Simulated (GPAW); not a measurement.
Planning a run of GPAW 26.7.0 on BaS (Fm-3m). The input:

```python
import json
import numpy as np
from gpaw.mpi import world
from gpaw import GPAW

calc = GPAW('gs.gpw').fixed_density(kpts={'size': (6, 6, 6), 'gamma': True},
    nbands=84,
    convergence={'bands': 72},
    txt='nscf.txt')
calc.write('full.gpw', mode='all')
res = {}
kpts = calc.get_ibz_k_points()
res['kpts'] = kpts
res['eigenvalues'] = [calc.get_eigenvalues(kpt=k) for k in range(len(kpts))]
res['n_electrons'] = calc.get_number_of_electrons()

if world.rank == 0:
    with open('result.json', 'w') as f:
        json.dump(res, f, default=lambda x: x.tolist())
```

```sh
mpirun -n 4 gpaw python run.py
```

The stored states that it reads are on a 6×6×6 mesh. The structure is cubic, space group Fm-3m (No. 225). Conventional cell: a = 6.387 Å, b = 6.387 Å, c = 6.387 Å, α = 90.00°, β = 90.00°, γ = 90.00°. Ba has 6 S at 3.19 Å nearest. Nearest to S lie 6 Ba at 3.19 Å. Farther neighbours and most contacts between anions are not listed.

**Question.** Estimate wall time and host memory on 4 MPI ranks of AMD EPYC 7571, shared host.

It took 50 s; on shared hardware allow 25 s to 100 s. Peak host memory was 0.73 GiB.

[Paths, hosts, dates, memory and timing lines, banners, echoed tables and standing remarks are left out of the program output.]

[Logs are printed without paths, hosts, clocks, repeated set-up lines and the standing remarks that a program may print on its own settings, such as how far it seeks lower states.]

[Runs of the session that timed out or met a known fault of the program may be left out.]

[Hosts, paths, dates, database ids (printed as entryN), source tags and the programs' standing remarks are cut or masked in the printed files.]
